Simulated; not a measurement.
**TaN (P-6m2) under uniaxial strain along c**

Aim: how do the optical modes of TaN (P-6m2) shift and split under this strain?

Method: DFT LDA, scalar-relativistic, plane waves, PAW; PAW set soft_1.

Most raw output is cut from this account.

### Step 1. The structure

Symmetry: P-6m2, No. 187, hexagonal system. Conventional cell: a = 2.938 Å, b = 2.938 Å, c = 2.883 Å, α = 90.00°, β = 90.00°, γ = 120.00°. Nearest to N lie 6 Ta at 2.23 Å. Ta has 6 N at 2.23 Å nearest. Farther neighbours and most contacts between anions are not listed.

As a file:

```cif
data_structure
_symmetry_space_group_name_H-M 'P-6m2'
_symmetry_Int_Tables_number 187
_cell_length_a 2.9380
_cell_length_b 2.9380
_cell_length_c 2.8830
_cell_angle_alpha 90.000
_cell_angle_beta 90.000
_cell_angle_gamma 120.000
_cell_volume 21.55
loop_
_atom_site_label
_atom_site_type_symbol
_atom_site_symmetry_multiplicity
_atom_site_Wyckoff_symbol
_atom_site_fract_x
_atom_site_fract_y
_atom_site_fract_z
_atom_site_occupancy
N1 N 1 e 0.66667 0.33333 0.00000 1
Ta1 Ta 1 b 0.00000 0.00000 0.50000 1
```

### Step 2. A rough relaxation first

A rough relaxation comes first, because large forces or stress need no tight tolerances yet.

input.yaml

```yaml
crystal:
  lattice:
    - [2.938, 0.0, 0.0]
    - [-1.469, 2.5443826363, 0.0]
    - [0.0, 0.0, 2.883]
  atoms:
    - { symbol: "N", position: [0.66666667, 0.33333333, 0.0] }
    - { symbol: Ta, position: [0.0, 0.0, 0.5] }
kpoints:
  mp_grid: { grid: [9, 9, 8] }
hamiltonian:
  xc: lda
  pseudopotentials: { kind: paw, paw: { folder: soft_1 }, xc_functional: pbe }
scf:
  occupations: { method: gaussian, width: 0.1 }
output:
  forces: true
  stress: true
  eigenvalues: true
relax:
  adjacent_minimum: "off"
  f_tol: 0.05
  max_steps: 80
  cell: { stress_tol: 0.5 }
```

Launch:

```bash
$ dft run input.yaml --threads 4 --pin off --max-ram 10240MiB --backend cpu --events-out ev --progress --plain --runs-dir out
```

Elapsed: 2.5 s, on 4 threads of Arm Neoverse V2, shared host; peak memory 0.3 GiB.

Relaxation path:

| step | energy less that of the first step (eV) | largest force component (eV/Å) | pressure (GPa) | volume (Å³) |
| --- | --- | --- | --- | --- |
| 1 | 0.0000 | 0.0000 | -11.60 | 21.55 |
| 2 | -0.0131 | 0.0000 | 8.07 | 20.43 |
| 3 | -0.0265 | 0.0000 | 0.03 | 20.87 |
| 4 | -0.0270 | 0.0000 | -0.07 | 20.87 |
| 5* | -0.0257 | 0.0000 | -0.17 | 20.87 |

Relaxation steps marked * repeat the geometry before them on a plane-wave basis chosen anew for their cell, so energy and pressure can jump there.

The run keeps the 12 symmetry operations that it works with, so distortions that break them were not tested.

| conventional cell, symmetrised | before | after | change |
| --- | --- | --- | --- |
| a (Å) | 2.938 | 2.906 | -1.1 % |
| b (Å) | 2.938 | 2.906 | -1.1 % |
| c (Å) | 2.883 | 2.853 | -1.0 % |
| volume (Å³/atom) | 10.78 | 10.44 | -3.2 % |

Final coordinates:

```xyz
2
Lattice="2.9064 0.0000 0.0000 -1.4532 2.5170 0.0000 0.0000 0.0000 2.8529" Properties=species:S:1:pos:R:3 pbc="T T T"
N     1.4532    0.8390    0.0000
Ta    0.0000    0.0000    1.4264
```

This step gave:

```yaml
pressure: -0.1679 GPa
volume_per_atom: 10.44 Å³
gap_on_the_k_mesh: 0 eV
```

In this step the volume went from 10.78 to 10.44 Å³/atom.

### Step 3. Relaxation

The cell and atoms are relaxed, since residual forces and stress would shift the frequencies.

input.yaml, the sections that differ from step 2:

```yaml
crystal:
  lattice:
    - [2.906417592, 0.0, 0.0]
    - [-1.453208796, 2.5170314687, 0.0]
    - [0.0, 0.0, 2.8528722576]
  atoms:
    - { symbol: "N", position: [0.6666666667, 0.3333333333, 0.0] }
    - { symbol: Ta, position: [0.0, 0.0, 0.5] }
kpoints:
  mp_grid: { grid: [18, 18, 14] }
relax:
  adjacent_minimum: "off"
  f_tol: 0.005
  max_steps: 80
  cell: { stress_tol: 0.05 }
# hamiltonian, scf, output: as in step 2
```

The job ended after 7.4 s (4 threads; peak memory 0.41 GiB).

Little changed from the start: no atom moved by 0.005 Å and no cell edge by 0.1 %.

Numbers from this step:

| Property | Result |
| --- | --- |
| pressure | 1.79e-4 GPa |
| volume per atom | 10.43 Å³ |

In this step the volume went from 10.44 to 10.43 Å³/atom.

### Step 4. Tight relaxation

Phonons need small forces and stress, so the relaxation is finished with tight tolerances on 18×18×16 k points.

input.yaml, the sections that differ from step 3:

```yaml
crystal:
  lattice:
    - [2.9065554379, 0.0, 0.0]
    - [-1.4532777189, 2.5171508467, 0.0]
    - [0.0, 0.0, 2.8514994028]
  atoms:
    - { symbol: "N", position: [0.6666666667, 0.3333333333, 0.0] }
    - { symbol: Ta, position: [0.0, 0.0, 0.5] }
kpoints:
  mp_grid: { grid: [18, 18, 16] }
scf:
  occupations: { method: methfessel_paxton, width: 0.2 }
relax:
  adjacent_minimum: "off"
  f_tol: 0.001
  max_steps: 60
  cell: { stress_tol: 0.01 }
# hamiltonian, output: as in step 3
```

Wall time 7.8 s (4 threads); peak memory 0.42 GiB; 29 s of CPU time.

Little changed from the start: no atom moved by 0.005 Å and no cell edge by 0.1 %.

This step gave:

| Item | Value |
| --- | --- |
| pressure | -7.71e-4 GPa |

The forces vanish by symmetry and the pressure is -0.001 GPa, within the tolerances set. The cell now holds 10.43 Å³/atom.

### Step 5. Modes at rest

Phonons follow from the second derivative of the energy, found here by linear response.

The modes at rest are the reference of the series.

input.yaml, the sections that differ from step 4:

```yaml
crystal:
  lattice:
    - [2.906508423, 0.0, 0.0]
    - [-1.4532542115, 2.5171101307, 0.0]
    - [0.0, 0.0, 2.8516946941]
  atoms:
    - { symbol: "N", position: [0.6666666667, 0.3333333333, 0.0] }
    - { symbol: Ta, position: [0.0, 0.0, 0.5] }
output:
  eigenvalues: true
phonons:
  method: dfpt
# kpoints, hamiltonian, scf: as in step 4
# relax: removed
```

Wall time 20 s (4 threads); peak memory 0.88 GiB; 72 s of CPU time.

This step gave:

| Quantity | Value |
| --- | --- |
| sum-rule residual before enforcement | 2.31e-5 eV/Å² |
| point group | -6m2 |
| highest optical mode at the zone centre (no LO-TO term) | 567.9 cm⁻¹ |
| lowest optical zone-centre mode | 543.7 cm⁻¹ |

Patterns of degenerate modes are one choice out of their space. The modes at Γ (shares of kinetic energy by element, %):

| mode | frequency (cm⁻¹) | symmetry | N % | Ta % |
| --- | --- | --- | --- | --- |
| 1 | 0.0 | acoustic | 7 | 93 |
| 2 | 0.0 | acoustic | 7 | 93 |
| 3 | 0.0 | acoustic | 7 | 93 |
| 4 | 543.7 | E' | 93 | 7 |
| 5 | 543.7 | E' | 93 | 7 |
| 6 | 567.9 | A2'' | 93 | 7 |

Displacements in mode 5 (543.7 cm⁻¹), the largest set to 1:
```
N1   1.00  0.00  0.00
Ta2 -0.08  0.00  0.00
```

Displacements in mode 6 (567.9 cm⁻¹), the largest set to 1:
```
N1   0.00  0.00  1.00
Ta2  0.00  0.00 -0.08
```

Before it was imposed, the acoustic sum rule was missed by 2.3e-5 eV/Å². Small misses are needed for a sound result but don't prove that mesh and cutoff are converged. The lowest optical mode is real, 544 cm⁻¹.

### Step 6. A member of the series: uniaxial strain of +4 % along c

The cell takes a uniaxial strain of +4 % along c. The strained length and the angles are held, while the rest of the cell and the atoms relax.

input.yaml, the sections that differ from step 5:

```yaml
crystal:
  lattice:
    - [2.8912953022, 0.0, 0.0]
    - [-1.4456476511, 2.5039351815, 0.0]
    - [0.0, 0.0, 2.9657624818]
  atoms:
    - { symbol: "N", position: [0.6666666689, 0.3333333311, 0.0] }
    - { symbol: Ta, position: [-2.2e-09, 2.2e-09, 0.5] }
output:
  forces: true
  stress: true
  eigenvalues: true
relax:
  adjacent_minimum: "off"
  f_tol: 0.001
  max_steps: 60
  cell: { stress_tol: 0.01, fix: [c, angles] }
# kpoints, hamiltonian, scf: as in step 5
# phonons: removed
```

Elapsed: 28 s, on 4 threads; peak memory 0.6 GiB.

The steps of the relaxation:

| step | energy less that of the first step (eV) | largest force component (eV/Å) | pressure (GPa) | volume (Å³) |
| --- | --- | --- | --- | --- |
| 1 | 0.0000 | 0.0000 | -11.14 | 21.47 |
| 2 | -0.0002 | 0.0000 | -8.92 | 21.33 |
| 3 | -0.0004 | 0.0000 | -10.09 | 21.40 |
| 4* | -0.0003 | 0.0000 | -10.11 | 21.40 |
| 5 | -0.0003 | 0.0000 | -10.09 | 21.40 |
| 6* | -0.0003 | 0.0000 | -10.09 | 21.40 |

Relaxation steps marked * repeat the geometry before them on a plane-wave basis chosen anew for their cell, so energy and pressure can jump there. Relaxation step 2 was tried and not accepted.

| conventional cell, symmetrised | before | after | change |
| --- | --- | --- | --- |
| a (Å) | 2.891 | 2.887 | -0.2 % |
| b (Å) | 2.891 | 2.887 | -0.2 % |
| c (Å) | 2.966 | 2.966 | -0.0 % |
| volume (Å³/atom) | 10.74 | 10.70 | -0.3 % |

The relaxed structure:

```xyz
2
Lattice="2.8867 0.0000 0.0000 -1.4433 2.5000 0.0000 0.0000 0.0000 2.9658" Properties=species:S:1:pos:R:3 pbc="T T T"
N     1.4433    0.8333    0.0000
Ta    0.0000    0.0000    1.4829
```

Numbers from this step:

- pressure: -10.09 GPa
- volume per atom: 10.70 Å³

The largest force component left is 1.6e-4 meV/Å.

### Step 7. Modes of this member: uniaxial strain of +4 % along c

The zone-centre modes follow for uniaxial strain of +4 % along c.

input.yaml, the sections that differ from step 6:

```yaml
crystal:
  lattice:
    - [2.886696074, 0.0, 0.0]
    - [-1.443348037, 2.4999521331, 0.0]
    - [0.0, 0.0, 2.9657624818]
  atoms:
    - { symbol: "N", position: [0.666666666, 0.333333334, 0.0] }
    - { symbol: Ta, position: [7.0e-10, -7.0e-10, 0.5] }
output:
  eigenvalues: true
phonons:
  method: dfpt
# kpoints, hamiltonian, scf: as in step 6
# relax: removed
```

The job ended after 20 s (4 threads; peak memory 0.9 GiB; 72 s of CPU time).

This step gave:

| Quantity | Value |
| --- | --- |
| sum-rule residual before enforcement | 4.53e-5 eV/Å² |
| highest optical mode at the zone centre (no LO-TO term) | 506.8 cm⁻¹ |
| lowest optical zone-centre mode | 496.4 cm⁻¹ |

Patterns of degenerate modes are one choice out of their space. The modes at Γ (shares of kinetic energy by element, %):

| mode | frequency (cm⁻¹) | symmetry | N % | Ta % |
| --- | --- | --- | --- | --- |
| 1 | 0.0 | acoustic | 7 | 93 |
| 2 | 0.0 | acoustic | 7 | 93 |
| 3 | 0.0 | acoustic | 7 | 93 |
| 4 | 496.4 | A2'' | 93 | 7 |
| 5 | 506.8 | E' | 93 | 7 |
| 6 | 506.8 | E' | 93 | 7 |

The lowest optical mode is real, 496 cm⁻¹, and the highest lies at 506.8 cm⁻¹.

For the highest optical mode at the zone centre (no LO-TO term), step 5 gave 568 cm⁻¹; this run, with strain 4 %, gives 507 cm⁻¹ (-11 %).

### Step 8. Relaxation of a member: uniaxial strain of -4 % along c

The cell takes a uniaxial strain of -4 % along c. The strained length and the angles are held, while the rest of the cell and the atoms relax.

input.yaml, the sections that differ from step 7:

```yaml
crystal:
  lattice:
    - [2.9235925841, 0.0, 0.0]
    - [-1.4617962921, 2.5319054481, 0.0]
    - [0.0, 0.0, 2.7376269065]
  atoms:
    - { symbol: "N", position: [0.6666666656, 0.3333333344, 0.0] }
    - { symbol: Ta, position: [1.1e-09, -1.1e-09, 0.5] }
output:
  forces: true
  stress: true
  eigenvalues: true
relax:
  adjacent_minimum: "off"
  f_tol: 0.001
  max_steps: 60
  cell: { stress_tol: 0.01, fix: [c, angles] }
# kpoints, hamiltonian, scf: as in step 7
# phonons: removed
```

Run time: 30 s. Hardware: 4 threads; peak memory 0.58 GiB.

The steps of the relaxation:

| step | energy less that of the first step (eV) | largest force component (eV/Å) | pressure (GPa) | volume (Å³) |
| --- | --- | --- | --- | --- |
| 1 | 0.0000 | 0.0000 | 13.91 | 20.26 |
| 2 | 0.0001 | 0.0000 | 10.98 | 20.41 |
| 3 | -0.0003 | 0.0000 | 12.22 | 20.35 |
| 4 | -0.0003 | 0.0000 | 12.23 | 20.35 |
| 5* | -0.0005 | 0.0000 | 12.24 | 20.35 |
| 6 | -0.0005 | 0.0000 | 12.23 | 20.35 |
| 7* | -0.0005 | 0.0000 | 12.23 | 20.35 |

Relaxation steps marked * repeat the geometry before them on a plane-wave basis chosen anew for their cell, so energy and pressure can jump there.

| conventional cell, symmetrised | before | after | change |
| --- | --- | --- | --- |
| a (Å) | 2.924 | 2.930 | +0.2 % |
| b (Å) | 2.924 | 2.930 | +0.2 % |
| c (Å) | 2.738 | 2.738 | +0.0 % |
| volume (Å³/atom) | 10.13 | 10.17 | +0.4 % |

Final coordinates:

```xyz
2
Lattice="2.9297 0.0000 0.0000 -1.4648 2.5372 0.0000 0.0000 0.0000 2.7376" Properties=species:S:1:pos:R:3 pbc="T T T"
N     1.4648    0.8457    0.0000
Ta    0.0000    0.0000    1.3688
```

This step gave:

* pressure: 12.23 GPa
* volume per atom: 10.17 Å³

The largest force component left is 2.6e-4 meV/Å.

### Step 9. Modes of this member: uniaxial strain of -4 % along c

The zone-centre modes follow for uniaxial strain of -4 % along c.

input.yaml, the sections that differ from step 8:

```yaml
crystal:
  lattice:
    - [2.9296820716, 0.0, 0.0]
    - [-1.4648410358, 2.537179099, 0.0]
    - [0.0, 0.0, 2.7376269065]
  atoms:
    - { symbol: "N", position: [0.6666666685, 0.3333333315, 0.0] }
    - { symbol: Ta, position: [-1.9e-09, 1.9e-09, 0.5] }
output:
  eigenvalues: true
phonons:
  method: dfpt
# kpoints, hamiltonian, scf: as in step 8
# relax: removed
```

Wall time 20 s (4 threads); peak memory 0.86 GiB.

Numbers from this step:

```yaml
sum_rule_residual_before_enforcement: 8.48e-5 eV/Å²
highest_optical_mode_at_the_zone_centre_no_lo_to_term: 623.6 cm⁻¹
lowest_optical_zone_centre_mode: 570.3 cm⁻¹
```

Patterns of degenerate modes are one choice out of their space. Modes at Γ, with each element's share of the kinetic energy:

| mode | frequency (cm⁻¹) | symmetry | N % | Ta % |
| --- | --- | --- | --- | --- |
| 1 | 0.0 | acoustic | 7 | 93 |
| 2 | 0.0 | acoustic | 7 | 93 |
| 3 | 0.0 | acoustic | 7 | 93 |
| 4 | 570.3 | E' | 93 | 7 |
| 5 | 570.3 | E' | 93 | 7 |
| 6 | 623.6 | A2'' | 93 | 7 |

Displacements in mode 5 (570.3 cm⁻¹), the largest set to 1:
```
N1   1.00  0.00  0.00
Ta2 -0.08  0.00  0.00
```

Displacements in mode 6 (623.6 cm⁻¹), the largest set to 1:
```
N1   0.00  0.00  1.00
Ta2  0.00  0.00 -0.08
```

The lowest optical mode is real, 570 cm⁻¹, and the highest lies at 623.6 cm⁻¹.

For the highest optical mode at the zone centre (no LO-TO term), step 5 gave 568 cm⁻¹; this run, with strain -4 %, gives 624 cm⁻¹ (+10 %).

### Step 10. The series together

The members are set side by side, also those not shown above.

Stress is positive in compression; energies are extrapolated to zero smearing, and E0 is that at rest; the edges not held and the atoms are relaxed in each cell; all runs use 18×18×16 k points and Methfessel-Paxton smearing of 0.2 eV. State of the crystal along the series:

| strain (%) | stress along the axis (GPa) | free strain along a (%) | free strain along b (%) | E - E0 (meV/atom) |
| --- | --- | --- | --- | --- |
| -4 | 36.68 | 0.7973 | 0.7973 | 46.7 |
| -3 | 26.84 | 0.5878 | 0.5878 | 25.76 |
| -2 | 17.46 | 0.3849 | 0.3849 | 11.22 |
| -1 | 8.522 | 0.1891 | 0.1891 | 2.734 |
| 0 | -6.67e-4 | 0 | 0 | 0 |
| 1 | -8.121 | -0.1822 | -0.1822 | 2.685 |
| 2 | -15.86 | -0.3569 | -0.3569 | 10.49 |
| 3 | -23.23 | -0.5234 | -0.5234 | 23.13 |
| 4 | -30.27 | -0.6816 | -0.6816 | 40.36 |

Optical modes are counted from below at rest and tracked from member to member by their patterns, and modes that stay within 0.3 cm⁻¹ of each other stand once; labels, where given, are those at rest; the edges not held and the atoms are relaxed in each cell; all runs use 18×18×16 k points and Methfessel-Paxton smearing of 0.2 eV. Optical modes along the series:

| strain (%) | optical mode 1 E' (cm⁻¹) | optical mode 2 A2'' (cm⁻¹) |
| --- | --- | --- |
| -4 | 570.3 | 623.6 |
| -3 | 564.4 | 611.2 |
| -2 | 558.2 | 597.8 |
| -1 | 551.4 | 583.3 |
| 0 | 543.7 | 567.9 |
| 1 | 535 | 551.6 |
| 2 | 525.8 | 534.3 |
| 3 | 516.3 | 515.9 |
| 4 | 506.8 | 496.4 |

Value and slope at zero strain of a cubic (a lower polynomial where under five rows exist) through the rows within 2 % of rest. Slopes at rest:

| mode | frequency (cm⁻¹) | shift per percent of strain (cm⁻¹) | shift per GPa of compressive stress (cm⁻¹) |
| --- | --- | --- | --- |
| optical mode 1 E' | 543.7 | -8.22 | 0.99 |
| optical mode 2 A2'' | 567.9 | -15.86 | 1.91 |

### Step 11. What came out

| Property | Result |
| --- | --- |
| members | 9 |
| highest optical mode at the zone centre (no LO-TO term), at rest | 567.9 cm⁻¹ |
| Young’s modulus along c | 832 GPa |
| optical mode 1 E', shift per percent | -8.22 cm⁻¹ |
| optical mode 2 A2'', shift per percent | -15.86 cm⁻¹ |

The stress changes by 8.32 GPa for each percent, a Young’s modulus of 832 GPa along c. For each percent the free edge responds with -0.19 %. The fastest shift in the table of slopes is -15.9 cm⁻¹ for each percent (optical mode 2 A2''), or 1.9 cm⁻¹ for each GPa of compressive stress. For small strain, the measured shift of a line that Raman or infrared light can see, divided by its slope, estimates the stress, if the state of stress is of this kind. These are harmonic frequencies at zero temperature: anharmonic shifts, linewidths and thermal expansion are left out. Spin-orbit coupling is left out, which can matter for the heavy elements here. With no gap, or one that is small against the smearing, the frequencies hang on the k mesh and the smearing, most of all near Kohn anomalies. The PAW files were made for PBE; the program adapts parts of them to the functional of the run, but their partial waves stay those of PBE, an approximation that was not tested in this session. Only the zone centre was solved, so an instability at another wavevector cannot show here.

[Logs are printed without paths, hosts, clocks, repeated set-up lines and the standing remarks that a program may print on its own settings, such as how far it seeks lower states.]

[Hosts, paths, dates, database ids (printed as entryN), source tags and the programs' standing remarks are cut or masked in the printed files.]
